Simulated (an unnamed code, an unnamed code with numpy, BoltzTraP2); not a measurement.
# How the level of theory moves the band edges of GaN, part 2 of 2

Aim: how much do the gap and the masses of GaN depend on the level of theory, and what does each level cost?

unnamed code; DFT PBEsol, scalar-relativistic, plane waves, PAW (the session's first sound run).

So far, gap on the ground-state mesh (eV): step 2 (the cell as tabulated, PBEsol) 1.92; step 8 (self-consistent run, r2SCAN) 2.40; step 9 (effective masses, r2SCAN) 2.40; step 10 (ground state, PBE) 1.98; step 11 (effective masses, PBE) 1.98.

The database entry behind the starting cell differs from later determinations by our own check (about 0.3 % short, ideal inner coordinate), so it need not match the best structure at ambient conditions.

## Step 12: Ground state, LDA

This step: DFT LDA, scalar-relativistic, plane waves, PAW (unnamed code).

Contents of input.yaml:

```yaml
crystal:
  lattice:
    - [3.1800001247, 0.0, 0.0]
    - [-1.5900000623, 2.753960892, 0.0]
    - [0.0, 0.0, 5.166]
  atoms:
    - { symbol: Ga, position: [0.3333333333, 0.6666666667, -0.0010513038] }
    - { symbol: Ga, position: [0.6666666667, 0.3333333333, 0.4989486962] }
    - { symbol: "N", position: [0.3333333333, 0.6666666667, 0.3760513038] }
    - { symbol: "N", position: [0.6666666667, 0.3333333333, 0.8760513038] }
kpoints:
  mp_grid: { grid: [12, 12, 6] }
hamiltonian:
  xc: lda
scf:
  occupations: { method: gaussian, width: 0.01 }
output:
  forces: true
  stress: true
  eigenvalues: true
  populations: true
  write_density: true
  write_potential: true
  elf: true
  volumetric_format: npy
```

On the command line:

```
dft run input.yaml --threads 4 --pin off --max-ram 9216MiB --backend cpu --events-out ev --progress --plain --runs-dir out
```

Wall time 2.1 s (4 threads of Arm Neoverse V2, shared host); peak memory 0.4 GiB.

Numbers from this step:

```yaml
free_energy: -8164.1743 eV
pressure: -4.461 GPa
energy_per_atom: -2041.0436 eV
gap_on_the_ground_state_mesh: 1.986 eV
direct_gap_on_the_ground_state_mesh: 1.986 eV
```

Between step 6 and this run (LDA) the value for the gap on the ground-state mesh moves from 2.08 eV to 1.99 eV.

## Step 13: Effective masses, LDA

Against step 11, at the same geometry, the functional changes.

input.yaml, the sections that differ from step 12:

```yaml
scf:
  occupations: { method: gaussian, width: 0.01 }
  n_extra_bands: 10
output:
  eigenvalues: true
  eigenstates:
    kpoints:
      - [0.0, 0.0, 0.0]
      - [0.004048902, -0.002024451, 0.0]
      - [0.0, 0.003506452, 0.0]
      - [0.0, 0.0, 0.006577555]
      - [0.002863006, 0.001047933, 0.0]
      - [0.002863006, -0.003910939, 0.0]
      - [0.002863006, -0.001431503, 0.004651034]
      - [0.002863006, -0.001431503, -0.004651034]
      [... 98 more points cut here ...]
checkpoint:
  read: start.run
  write: ck
  compress: false
  write_wavefunctions: false
  write_every: 100000
# crystal, kpoints, hamiltonian: as in step 12
```

The job ended after 3.9 s (4 threads; peak memory 0.4 GiB).

This step gave:

```yaml
gap: 1.986 eV
least_direct_gap_at_the_extrema: 1.986 eV
```

Principal masses from central differences at 0.008 and 0.03 1/Å; none where several bands meet, where no mass tensor could be fitted or where the gap at the point is too small for a parabola. Band extrema:

```
      band  point  k1  k2  k3  valleys in the zone  degeneracy  E - E_VBM (eV)  direct gap there (eV)  m1 (m_e)  m2 (m_e)  m3 (m_e)  DOS mass of one valley (m_e)  conductivity mass (m_e)  non-parabolicity (1/eV)
conduction      Γ   0   0   0                    1           1           1.986                  1.986     0.166     0.184     0.184                         0.178                    0.178                        -
   valence      Γ   0   0   0                    1           2               0                  1.986         -         -         -                             -                        -                        -
```

The gap goes from 1.92 eV at the first level to 1.99 eV.

## Step 14: The levels side by side

This step: a comparison of the levels above (unnamed code with numpy post-processing).

Conductivity masses. Electrons: from the curvature at the edge. Holes: thermal values at 300 K, over all valleys and branches. CPU times add up the ground-state, band and mass runs of each level on shared hosts; where the first level's ground state is a relaxation, they do not compare like with like.

```
                        level  gap (eV)  VBM  CBM  electron conductivity mass (mₑ)  hole conductivity mass (mₑ)  CPU (s)
                  PBEsol, PAW     1.921    Γ    Γ                             0.17                         1.57       89
PBE, spin-orbit coupling, PAW     1.975    Γ    Γ                            0.173                          1.6      294
                    BLYP, PAW     2.080    Γ    Γ                            0.182                          1.6       63
                  r2SCAN, PAW     2.397    Γ    Γ                            0.184                         1.53       94
                     PBE, PAW     1.978    Γ    Γ                            0.173                         1.58       68
                     LDA, PAW     1.986    Γ    Γ                            0.178                         1.56       64
```

## Step 15: Outcome

```json
{
 "PBEsol, PAW": "gap 1.92 eV, Γ to Γ, electron conductivity mass 0.17 mₑ",
 "PBE, spin-orbit coupling, PAW": "gap 1.98 eV, Γ to Γ, electron conductivity mass 0.173 mₑ",
 "BLYP, PAW": "gap 2.08 eV, Γ to Γ, electron conductivity mass 0.182 mₑ",
 "r2SCAN, PAW": "gap 2.40 eV, Γ to Γ, electron conductivity mass 0.184 mₑ",
 "PBE, PAW": "gap 1.98 eV, Γ to Γ, electron conductivity mass 0.173 mₑ",
 "LDA, PAW": "gap 1.99 eV, Γ to Γ, electron conductivity mass 0.178 mₑ"
}
```

What this shows: The electron mass moves less than the gap (0.17 to 0.18 mₑ), so the choice among these levels matters little for it. At the common cell the levels leave pressures from -4.5 to 13.0 GPa; each relaxed on its own would give another gap. Spin–orbit coupling changes the gap by 0.00 eV. The widest gap comes from a level without spin–orbit coupling, which acts on the edges that have heavy-atom p or d character. Every level here is semilocal, and such functionals tend to give gaps that are too small, so their spread is no measure of the error. All levels share one cell, so the differences come from the level of theory, with the cutoffs and files that go with it.

Comparison with the measured values:

| quantity | measured | PBEsol | PBE spin-orbit | BLYP | r2SCAN | PBE | LDA |
| --- | --- | --- | --- | --- | --- | --- | --- |
| band gap (least gap) (eV) | 3.51 | 1.92 (-1.59 eV) | 1.98 (-1.53 eV) | 2.08 (-1.43 eV) | 2.40 (-1.11 eV) | 1.98 (-1.53 eV) | 1.99 (-1.52 eV) |
| effective mass (band mass at the minimum) (m_e) | 0.2 | 0.17 (-15.0 %) | - | - | - | - | - |

Cost of the run behind each value, in core time: PBEsol 18 s, PBE spin-orbit 92 s, BLYP 16 s, r2SCAN 29 s, PBE 17 s, LDA 16 s.

Measured values from arxiv:1708.04036 (2017) and pmc:6823545 (2019).

Verdict: For the band gap, of the levels listed nearest comes r2SCAN (-1.11 eV, a clear miss) and farthest PBEsol (-1.59 eV, a clear miss). Local and semilocal functionals usually give gaps below the measured ones. Zero-point and thermal motion shift the measured gap. The effective mass is off by -15.0 %: fair agreement.

[Launcher and loader lines and one remark on files are left out of these logs.]

[Logs are printed without paths, hosts, clocks, repeated set-up lines and the standing remarks that a program may print on its own settings, such as how far it seeks lower states.]

[Hosts, paths, dates, database ids (printed as entryN), source tags and the programs' standing remarks are cut or masked in the printed files.]
